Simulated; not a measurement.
## La2O3 (P-3m1): Bi_O, q = 0

Aim: the structure, spin and electronic states of Bi_O in La2O3 (P-3m1) with charge 0. The model is a cell of 40 host atoms with 1 O taken out and 1 Bi put in.

Method: plane-wave PAW DFT, PBEsol and r2SCAN; relaxation and single points of a defect supercell.

Most raw output is cut from this account.

### 1. The starting structure

The cell holds 40 atoms: 16 La, 23 O and 1 Bi. Cell: a = 7.812 Å, b = 7.812 Å, c = 12.083 Å, α = 90.0°, β = 90.0°, γ = 120.0°. It derives from La2O3 (space group P-3m1). Nearest the centre at fractional (0.500, 0.500, 0.500): Bi40 at 0.00 Å, La11 at 2.70 Å, La27 at 2.70 Å, La37 at 2.70 Å, La31 at 2.70 Å, La1 at 2.70 Å, La7 at 2.70 Å, O24 at 3.11 Å.

The host's dielectric constants go in as inputs: (4.91, 4.91, 4.84) for the electrons alone, (26.37, 26.37, 27.13) with the ions, computed on the host (DFPT, PBEsol).

The cell's shortest repeat is 7.8 Å.

The total moment is held at 1 μB.

### 2. Geometry, PBEsol

The atoms start from small random displacements, which break the site symmetry. Forces are taken at one point at (¼, ¼, ¼). The electron count is odd, so at least one spin is unpaired; this run locks the moment at 1 μB.

Contents of q0_M1.relax/input.yaml:

```yaml
crystal:
  lattice:
    - [7.81171719, -6.0e-08, 0.0]
    - [-3.90585854, 6.76514556, 0.0]
    - [0.0, 0.0, 12.08268195]
  atoms:
    - { symbol: La, position: [0.33333333, 0.16666667, 0.37730121] }
    - { symbol: La, position: [0.16666667, 0.33333333, 0.12269879] }
    - { symbol: O, position: [0.33333333, 0.16666667, 0.17701434] }
    - { symbol: O, position: [0.16666667, 0.33333333, 0.32298566] }
    - { symbol: O, position: [0.0, 0.0, 0.0] }
    - { symbol: La, position: [0.33333333, 0.16666667, 0.87730121] }
    - { symbol: La, position: [0.16666667, 0.33333333, 0.62269879] }
    - { symbol: O, position: [0.33333333, 0.16666667, 0.67701434] }
    - { symbol: O, position: [0.16666667, 0.33333333, 0.82298566] }
    - { symbol: O, position: [0.0, 0.0, 0.5] }
    - { symbol: La, position: [0.33333333, 0.66666667, 0.37730121] }
    - { symbol: La, position: [0.16666667, 0.83333333, 0.12269879] }
    - { symbol: O, position: [0.33333333, 0.66666667, 0.17701434] }
    - { symbol: O, position: [0.16666667, 0.83333333, 0.32298566] }
    - { symbol: O, position: [0.0, 0.5, 0.0] }
    - { symbol: La, position: [0.33333333, 0.66666667, 0.87730121] }
    - { symbol: La, position: [0.16666667, 0.83333333, 0.62269879] }
    - { symbol: O, position: [0.33333333, 0.66666667, 0.67701434] }
    - { symbol: O, position: [0.16666667, 0.83333333, 0.82298566] }
    - { symbol: O, position: [0.0, 0.5, 0.5] }
    - { symbol: La, position: [0.83333333, 0.16666667, 0.37730121] }
    - { symbol: La, position: [0.66666667, 0.33333333, 0.12269879] }
    - { symbol: O, position: [0.83333333, 0.16666667, 0.17701434] }
    - { symbol: O, position: [0.66666667, 0.33333333, 0.32298566] }
    - { symbol: O, position: [0.5, 0.0, 0.0] }
    - { symbol: La, position: [0.83333333, 0.16666667, 0.87730121] }
    - { symbol: La, position: [0.66666667, 0.33333333, 0.62269879] }
    - { symbol: O, position: [0.83333333, 0.16666667, 0.67701434] }
    - { symbol: O, position: [0.66666667, 0.33333333, 0.82298566] }
    - { symbol: O, position: [0.5, 0.0, 0.5] }
    - { symbol: La, position: [0.83333333, 0.66666667, 0.37730121] }
    - { symbol: La, position: [0.66666667, 0.83333333, 0.12269879] }
    - { symbol: O, position: [0.83333333, 0.66666667, 0.17701434] }
    - { symbol: O, position: [0.66666667, 0.83333333, 0.32298566] }
    - { symbol: O, position: [0.5, 0.5, 0.0] }
    - { symbol: La, position: [0.83333333, 0.66666667, 0.87730121] }
    - { symbol: La, position: [0.66666667, 0.83333333, 0.62269879] }
    - { symbol: O, position: [0.83333333, 0.66666667, 0.67701434] }
    - { symbol: O, position: [0.66666667, 0.83333333, 0.82298566] }
    - { symbol: Bi, position: [0.5, 0.5, 0.5] }
  host:
    repeats: [2, 2, 2]
    atoms:
      - { symbol: La, position: [0.66666667, 0.33333333, 0.75460243] }
      - { symbol: La, position: [0.33333333, 0.66666667, 0.24539757] }
      - { symbol: O, position: [0.66666667, 0.33333333, 0.35402868] }
      - { symbol: O, position: [0.33333333, 0.66666667, 0.64597132] }
      - { symbol: O, position: [0.0, 0.0, 0.0] }
basis:
  ecutwfc: 420
  xc_grid: 2
hamiltonian:
  xc: pbesol
kpoints:
  mp_grid: { grid: [1, 1, 1], shift: [0.25, 0.25, 0.25] }
magnetization:
  spin_polarized: true
  initial_magnetization: 1
  spin_locking: { lock_magnetization: hard }
scf:
  occupations: { method: fixed }
  max_iter: 100
output:
  forces: true
  charged_corrections:
    epsilon: [4.91, 4.91, 4.84]
    static_epsilon: [26.37, 26.37, 27.13]
    defect_position: [0.5, 0.5, 0.5]
relax:
  f_tol: 0.02
  max_steps: 80
  random_displacement: { seed: 2824 }
checkpoint:
  write: "../q0_M1.relax.run"
  compress: false
  write_wavefunctions: true
  write_every: 100000
```

On the command line:

```
$ dft run input.yaml --threads 2 --pin off --max-ram 3768MiB --backend cpu --events-out ev --progress --plain --runs-dir out
```

It took 9.7 min on 2 threads of Arm Neoverse N1, shared host; peak memory 1.7 GiB; 19 min of CPU time.

Step by step:

| step | energy less that of the first step (eV) | largest force component (eV/Å) |
| --- | --- | --- |
| 1 | 0.0000 | 4.9083 |
| 2 | -2.6811 | 1.3928 |
| 3 | -3.8359 | 0.9051 |
| 4 | -3.8245 | 1.0116 |
| 5 | -4.0428 | 0.5033 |
| 6 | -4.0554 | 0.2337 |
| 7 | -3.9148 | 0.5501 |
| 8 | -4.0948 | 0.2252 |
| 9 | -4.1090 | 0.0760 |
| 10 | -4.1106 | 0.0234 |
| 11 | -4.1108 | 0.0108 |

Relaxation steps 4, 7 were tried and not accepted.

The atoms that moved most (Å, from the sites as typed, ahead of the random displacement, the mean shift of all atoms taken out):

| atom | dx | dy | dz | length |
| --- | --- | --- | --- | --- |
| La27 | 0.100 | -0.065 | 0.255 | 0.281 |
| O28 | 0.032 | -0.014 | 0.276 | 0.278 |
| La11 | -0.103 | 0.056 | -0.251 | 0.277 |
| O14 | -0.025 | 0.020 | -0.272 | 0.274 |
| La31 | 0.106 | 0.071 | -0.221 | 0.255 |
| La1 | -0.017 | -0.121 | -0.222 | 0.254 |
| La37 | 0.002 | 0.127 | 0.219 | 0.253 |
| La7 | -0.100 | -0.075 | 0.218 | 0.251 |

Final coordinates:

```xyz
40
Lattice="7.8117 0.0000 0.0000 -3.9059 6.7651 0.0000 0.0000 0.0000 12.0827" Properties=species:S:1:pos:R:3 pbc="T T T"
La    1.9315    1.0026    4.3281
La   -0.0271    2.2573    1.3903
O     1.9465    1.1025    1.9646
O    -0.0507    2.2553    3.7377
O    -0.0055   -0.0059   -0.0117
La    1.9612    1.1078   10.6754
La   -0.1053    2.1770    7.7330
O     1.9756    1.0831    8.3278
O    -0.0232    2.2404   10.0989
O    -0.0018    0.0037    6.0307
La   -0.1079    4.5624    4.2992
La   -1.9693    5.6417    1.2412
O    -0.0181    4.5120    1.9541
O    -1.9833    5.6536    3.6221
O    -1.9567    3.3793   -0.0099
La    0.0233    4.4876   10.6678
La   -1.9599    5.6298    7.5621
O     0.0367    4.4780    8.2729
O    -1.9427    5.6239   10.0438
O    -1.9536    3.3890    6.0194
La    5.8500    1.1241    4.5061
La    3.8706    2.2676    1.3962
O     5.8368    1.1331    2.0181
O     3.8546    2.2760    3.7914
O     3.8993   -0.0056   -0.0058
La    5.8679    1.1159   10.8249
La    4.0008    2.1862    7.7699
O     5.8855    1.1100    8.4471
O     3.9125    2.2427   10.1149
O     3.9225    0.0051    6.0518
La    4.0074    4.5776    4.3293
La    1.9326    5.6477    1.3923
O     3.9225    4.5157    1.9666
O     1.9206    5.6732    3.7389
O     1.9464    3.3801   -0.0081
La    3.9195    4.5016   10.6727
La    1.9500    5.7611    7.7339
O     3.9461    4.5012    8.3264
O     1.9440    5.6562   10.0980
Bi    1.9523    3.3805    6.0331
```

The largest force component ends at 0.0108 eV/Å, within the tolerance of 0.02 eV/Å. The energy fell by 4.11 eV, counted from the randomly displaced start.

Neighbours of Bi40 at the end:

| atom | distance (Å) |
| --- | --- |
| La31 | 2.926 |
| La37 | 2.926 |
| La1 | 2.926 |
| La7 | 2.928 |
| La27 | 2.939 |
| La11 | 2.941 |
| O24 | 3.141 |
| O18 | 3.145 |

### 3. Single point on the relaxed structure

This run also reports how far each state near the gap is spread, and the spin density at the nuclei.

Contents of q0_M1.point/input.yaml:

```yaml
crystal:
  checkpoint: "../q0_M1.relax.run"
  host: checkpoint
basis:
  ecutwfc: 420
  xc_grid: 2
hamiltonian:
  xc: pbesol
kpoints:
  mp_grid: { grid: [1, 1, 1], shift: [0.25, 0.25, 0.25] }
magnetization:
  spin_polarized: true
  initial_magnetization: 1
  spin_locking: { lock_magnetization: hard }
scf:
  occupations: { method: fixed }
  max_iter: 100
output:
  forces: true
  eigenvalues: true
  charged_corrections:
    epsilon: [4.91, 4.91, 4.84]
    static_epsilon: [26.37, 26.37, 27.13]
    defect_position: [0.5, 0.5, 0.5]
  eigenstates: { localisation: true }
  populations: true
  efg: {}
  band_densities: [{ bands: [v1, v1] }, { bands: [c1, c1] }]
  write_density: true
  write_potential: true
  volumetric_format: npy
checkpoint:
  read: "../q0_M1.relax.run"
  write: "../q0_M1.point.run"
  compress: false
  write_wavefunctions: false
  write_every: 100000
```

The job ended after 73 s (2 threads; peak memory 1.5 GiB).

From eigenstates.tsv, first k-point; energies on the run's zero. The participation number counts the atoms that a state is spread over, of 40; bands count from 0.

| spin | band | energy (eV) | occupation | participation | largest share on | share |
| --- | --- | --- | --- | --- | --- | --- |
| down | 158 | 10.250 | 1.00 | 17.5 | O30 | 0.16 |
| down | 159 | 10.283 | 1.00 | 14.2 | O35 | 0.15 |
| down | 160 | 10.314 | 1.00 | 9.9 | O30 | 0.23 |
| down | 161 | 10.350 | 1.00 | 14.4 | O20 | 0.18 |
| down | 162 | 11.786 | 1.00 | 4.5 | Bi40 | 0.45 |
| down | 163 | 11.868 | 1.00 | 4.2 | Bi40 | 0.46 |
| down | 164 | 12.150 | 0.00 | 4.4 | Bi40 | 0.45 |
| down | 165 | 14.208 | 0.00 | 34.9 | La11 | 0.04 |
| down | 166 | 14.394 | 0.00 | 26.3 | La17 | 0.07 |
| down | 167 | 14.495 | 0.00 | 30.3 | La11 | 0.06 |
| down | 168 | 14.521 | 0.00 | 24.0 | La7 | 0.08 |
| up | 159 | 10.275 | 1.00 | 12.8 | O35 | 0.17 |
| up | 160 | 10.306 | 1.00 | 9.9 | O30 | 0.23 |
| up | 161 | 10.344 | 1.00 | 14.2 | O20 | 0.18 |
| up | 162 | 11.602 | 1.00 | 4.6 | Bi40 | 0.45 |
| up | 163 | 11.685 | 1.00 | 4.5 | Bi40 | 0.45 |
| up | 164 | 11.720 | 1.00 | 4.4 | Bi40 | 0.45 |
| up | 165 | 14.196 | 0.00 | 35.0 | La11 | 0.04 |
| up | 166 | 14.351 | 0.00 | 27.0 | La1 | 0.06 |
| up | 167 | 14.485 | 0.00 | 29.4 | La11 | 0.06 |
| up | 168 | 14.511 | 0.00 | 21.7 | La7 | 0.09 |
| up | 169 | 14.531 | 0.00 | 28.1 | La1 | 0.08 |

Under PBEsol at one point at (¼, ¼, ¼), the highest filled state is spin down, spread over 4 of 40 atoms, and the lowest empty one, 0.28 eV above it, is spin down, spread over 4 of 40 atoms.

Valence electrons by atom (Löwdin), nearest atoms first, with the excess over far atoms of the same element, which can also hold differences between inequivalent host sites (the log counts sites from 0):

| atom | distance from the centre (Å) | electrons | excess |
| --- | --- | --- | --- |
| Bi40 | 0.01 | 14.792 | - |
| La37 | 2.92 | 10.339 | 0.130 |
| La7 | 2.92 | 10.339 | 0.130 |
| La31 | 2.93 | 10.339 | 0.130 |
| La1 | 2.93 | 10.339 | 0.130 |
| La27 | 2.93 | 10.325 | 0.115 |
| La11 | 2.95 | 10.324 | 0.115 |
| O18 | 3.14 | 6.463 | -0.028 |

The largest moments in the atoms' spheres: Bi40 0.30, O24 0.04, O18 0.04, O28 0.03, O14 0.03, La37 0.02 μB.

Isotropic hyperfine couplings from the contact spin densities (Fermi contact term with core polarisation, no dipolar part), the largest:

| atom | isotope | distance from the centre (Å) | contact spin density (e/Å³) | A (MHz) |
| --- | --- | --- | --- | --- |
| Bi40 | 209Bi | 0.01 | -3.54 | -383.0 |
| La37 | 139La | 2.92 | 0.545 | 51.4 |
| La1 | 139La | 2.93 | 0.533 | 50.2 |
| La31 | 139La | 2.93 | 0.494 | 46.6 |
| La7 | 139La | 2.92 | 0.481 | 45.3 |
| La22 | 139La | 5.15 | 0.188 | 17.8 |
| La16 | 139La | 5.13 | 0.182 | 17.2 |
| La11 | 139La | 2.95 | -0.135 | -12.8 |
| La27 | 139La | 2.93 | -0.134 | -12.6 |
| O24 | 17O | 3.15 | 0.102 | -9.2 |

Spin density in the ac plane at fractional y = 0.500, through the centre, with atoms of O and Bi within 0.45 Å of it.

Ten even steps from '0' (-0.19 × 1e-2 e/Å³) to '9' (9.56 × 1e-2 e/Å³), each cell a mean:
```
0000000000000000000000
0000000000000000000000
0000000000000000000000
0000000000000000000000
0000000000000000000000
0000000000000000000000
0000000000000000000000
0000000000111000000000
0000000013442100000000
0000000258984200000000
0000001478422000000000
0000001231111011000000
0000000000111552100000
0000000002469962000000
0000000013577530000000
0000000001222100000000
0000000000000000000000
0000000000000000000000
0000000000000000000000
0000000000000000000000
0000000000000000000000
0000000000000000000000
0000000000000000000000
0000000000000000000000
```
Columns run along a (7.8 Å), rows up along c (12.1 Å). Atoms in or near the plane, at fractional coordinates: O at (0.00, 0.00), O at (0.00, 0.50), O at (0.50, 0.00), Bi at (0.50, 0.50).

Valence density in the ac plane at fractional y = 0.500, through the centre, with atoms of O and Bi within 0.45 Å of it. It is the smooth field of the valence electrons, not physical close to the nuclei.

Ten steps, logarithmic in the rise over the least value, from '_' (0.0 e/Å³) to '@' (7.1 e/Å³), each cell a mean:
```
@@##==::......::--**%%@@##==::......::--**%%
++==--::::----::::--==++==--::::----::::--==
......::--====--::..........::--====--::....
____..::--====--..________..::--====--..____
______..::--::::..__________..::--::::..____
______....::::..____________....::::..______
______..::::::::..__________..::::::::..____
____..::--==--::....______..::--------..____
____..::--==--::::..........::--------::..__
::::..::::::::::::--======--::::::::::..::::
**++--::....::::==**##%%##++--::......::==**
@@%%++::....::--++%%@@@@@@##==::......--**@@
@@##++::....::--++##@@@@%%**==::......--**%%
++==::::..::::::--++****++==--::::::..::--==
......::------::::::----::::::::----::......
____..::--==--::............::--====--::..__
____..::------::..________..::------::..____
______..::::::..____________..::::::....____
______....::::..____________....::::..______
____..::------::..__________::------::..____
____..::--====--....______..::--====--....__
::::::::--==----::::::::::::::--==----::::::
**++--::::::::::::==****++--::::::::::::==**
@@%%++::......::--**@@@@%%++::......::--**@@
```
Columns run along a (7.8 Å), rows up along c (12.1 Å). Atoms in or near the plane, at fractional coordinates: O at (0.00, 0.00), O at (0.00, 0.50), O at (0.50, 0.00), Bi at (0.50, 0.50).

Electrostatic potential energy in the ac plane at fractional y = 0.500, through the centre, with atoms of O and Bi within 0.45 Å of it. With pseudopotentials it is smooth inside the atoms' cores, unlike the true potential.

Values in eV, 13 rows by 16 columns, each cell a mean:
```
 -8   8  13   9   8  11  12  -3  -8   8  13  10   9  11  12  -3
 15  14  10   5   3   7  12  15  15  14  10   5   3   8  13  15
 15  14  13  12  11  12  14  15  15  14  13  12  11  13  14  15
 14  14  13  12  12  14  15  15  15  15  14  12  12  13  14  14
 14  13  10   7   7  10  13  13  13  13  11   8   6   9  12  14
  6  13  13  11  11  10   2 -12 -14  -4  10  11  11  13  14   9
-26   0  15  15  14  10 -15 -29 -29 -26   4  13  14  15  11 -20
 12  14  12  10   9  11   7  -3  -6   2  10  10   9  11  14  13
 14  13  10   7   7  10  13  14  14  14  12   8   6   9  12  14
 14  14  13  13  13  14  15  15  15  15  14  13  13  13  14  14
 15  14  12  10  10  12  14  14  15  14  12  10  10  12  14  15
 15  14  10   5   4   8  13  15  15  14  10   4   3   8  13  15
-16   4  13  11  10  13  11 -11 -16   4  13  11  10  12  11 -11
```
Columns run along a (7.8 Å; values clipped at the 3rd and 97th percentile), rows up along c (12.1 Å). Atoms in or near the plane, at fractional coordinates: O at (0.00, 0.00), O at (0.00, 0.50), O at (0.50, 0.00), Bi at (0.50, 0.50).

### 4. Single point, r2SCAN

r2SCAN on the same structure is run to see how far the result rests on the functional, though not on the errors that semilocal functionals share.

Contents of q0_M1.r2scan/input.yaml:

```yaml
crystal:
  checkpoint: "../q0_M1.relax.run"
  host: checkpoint
basis:
  ecutwfc: 500
  xc_grid: 2
hamiltonian:
  xc: r2scan
kpoints:
  mp_grid: { grid: [1, 1, 1], shift: [0.25, 0.25, 0.25] }
magnetization:
  spin_polarized: true
  initial_magnetization: 1
  spin_locking: { lock_magnetization: hard }
scf:
  occupations: { method: fermi_dirac, width: 0.01 }
  max_iter: 100
output:
  forces: true
  eigenvalues: true
  charged_corrections:
    epsilon: [4.91, 4.91, 4.84]
    static_epsilon: [26.37, 26.37, 27.13]
    defect_position: [0.5, 0.5, 0.5]
checkpoint:
  write: "../q0_M1.r2scan.run"
  compress: false
  write_wavefunctions: false
  write_every: 100000
```

The job ended after 4 min (2 threads; peak memory 2.3 GiB; 7.9 min of CPU time).

Under r2SCAN at one point at (¼, ¼, ¼) the largest force component on this structure is 0.16 eV/Å, so it isn't at rest in these settings. Filled and empty levels lie 0.63 eV apart, against 0.28 eV under PBEsol at the same k-points.

The largest moments in the atoms' spheres: Bi40 0.33, O24 0.04, O18 0.04, O28 0.03, O14 0.03, La37 0.02 μB.

### 5. One more run at this charge

The first relaxation is repeated from another random start, with a change in its input.

Contents of q0_M1.try0/input.yaml:

```yaml
crystal:
  lattice:
    - [7.81171719, -6.0e-08, 0.0]
    - [-3.90585854, 6.76514556, 0.0]
    - [0.0, 0.0, 12.08268195]
  atoms:
    - { symbol: La, position: [0.33333333, 0.16666667, 0.37730121] }
    - { symbol: La, position: [0.16666667, 0.33333333, 0.12269879] }
[... 1 atom line left out ...]
    - { symbol: O, position: [0.16666667, 0.33333333, 0.32298566] }
[... 2 atom lines left out ...]
    - { symbol: La, position: [0.16666667, 0.33333333, 0.62269879] }
[... 3 atom lines left out ...]
    - { symbol: La, position: [0.33333333, 0.66666667, 0.37730121] }
[... 6 atom lines left out ...]
    - { symbol: O, position: [0.33333333, 0.66666667, 0.67701434] }
[... 5 atom lines left out ...]
    - { symbol: O, position: [0.66666667, 0.33333333, 0.32298566] }
[... 2 atom lines left out ...]
    - { symbol: La, position: [0.66666667, 0.33333333, 0.62269879] }
[... 3 atom lines left out ...]
    - { symbol: La, position: [0.83333333, 0.66666667, 0.37730121] }
[... 2 atom lines left out ...]
    - { symbol: O, position: [0.66666667, 0.83333333, 0.32298566] }
[... 2 atom lines left out ...]
    - { symbol: La, position: [0.66666667, 0.83333333, 0.62269879] }
    - { symbol: O, position: [0.83333333, 0.66666667, 0.67701434] }
[... 1 atom line left out ...]
    - { symbol: Bi, position: [0.5, 0.5, 0.5] }
  host:
    repeats: [2, 2, 2]
    atoms:
      - { symbol: La, position: [0.66666667, 0.33333333, 0.75460243] }
      - { symbol: La, position: [0.33333333, 0.66666667, 0.24539757] }
      - { symbol: O, position: [0.66666667, 0.33333333, 0.35402868] }
      - { symbol: O, position: [0.33333333, 0.66666667, 0.64597132] }
      - { symbol: O, position: [0.0, 0.0, 0.0] }
basis:
  ecutwfc: 420
  xc_grid: 2
hamiltonian:
  xc: pbesol
kpoints:
  mp_grid: { grid: [1, 1, 1], shift: [0.25, 0.25, 0.25] }
magnetization:
  spin_polarized: true
  initial_magnetization: 1
  spin_locking: { lock_magnetization: hard }
scf:
  occupations: { method: cold, width: 0.05 }
  max_iter: 100
output:
  forces: true
  charged_corrections:
    epsilon: [4.91, 4.91, 4.84]
    static_epsilon: [26.37, 26.37, 27.13]
    defect_position: [0.5, 0.5, 0.5]
relax:
  f_tol: 0.02
  max_steps: 40
  random_displacement: { seed: 2923 }
```

It took 17 min on 2 threads; peak memory 1.7 GiB.

What was changed: wide smearing. The energy stays within 0.1 meV, so this change doesn't matter here.

### 6. Summary of results

```json
{
 "charge": "0",
 "total moment": "1.00 μB, locked in the input",
 "energy gained in the first finished relaxation of this state as set up": "4.11 eV, from the randomly displaced start",
 "largest displacement from the ideal sites (PBEsol)": "0.28 Å",
 "neighbours of Bi40 (PBEsol)": "La 2.93, La 2.93, La 2.93, La 2.93, La 2.94, La 2.94 Å",
 "move of Bi40 off its site": "0.00 Å",
 "highest filled state at the first k-point": "spin down, spread over 4 of 40 atoms",
 "lowest empty state at the first k-point": "0.28 eV above it, spin down, spread over 4 of 40 atoms",
 "largest contact hyperfine coupling": "-383 MHz (209Bi, Bi40)"
}
```

What this shows: At charge 0 the cell relaxes by 4.11 eV from its start (a figure that depends in part on that start) in its first finished relaxation; after the last one (PBEsol) atoms stand up to 0.28 Å from the ideal sites; at the first k-point the highest filled state is spread over 4 of 40 atoms and the lowest empty one lies 0.28 eV above it. The energy fell by 4.111 eV from the randomly displaced start; against the sites as typed, La27 ends farthest off, by 0.28 Å, once the mean shift is taken out. Keep in mind: one k-point off the zone centre stands for the whole zone; the images are only 7.8 Å apart; PBEsol makes the gap too small and tends to spread out bound carriers; spin–orbit coupling, which can matter with heavy atoms, is left out.

[Logs are printed without paths, hosts, clocks, repeated set-up lines and the standing remarks that a program may print on its own settings, such as how far it seeks lower states.]

[Hosts, paths, dates, database ids (printed as entryN), source tags and the programs' standing remarks are cut or masked in the printed files.]

[A defect's name tells the site on which it was built; relaxed atoms can leave that site.]

[For some hosts the program warned that the k-mesh of the response run may be too coarse for force constants and the static dielectric constant; such warnings are not shown here.]
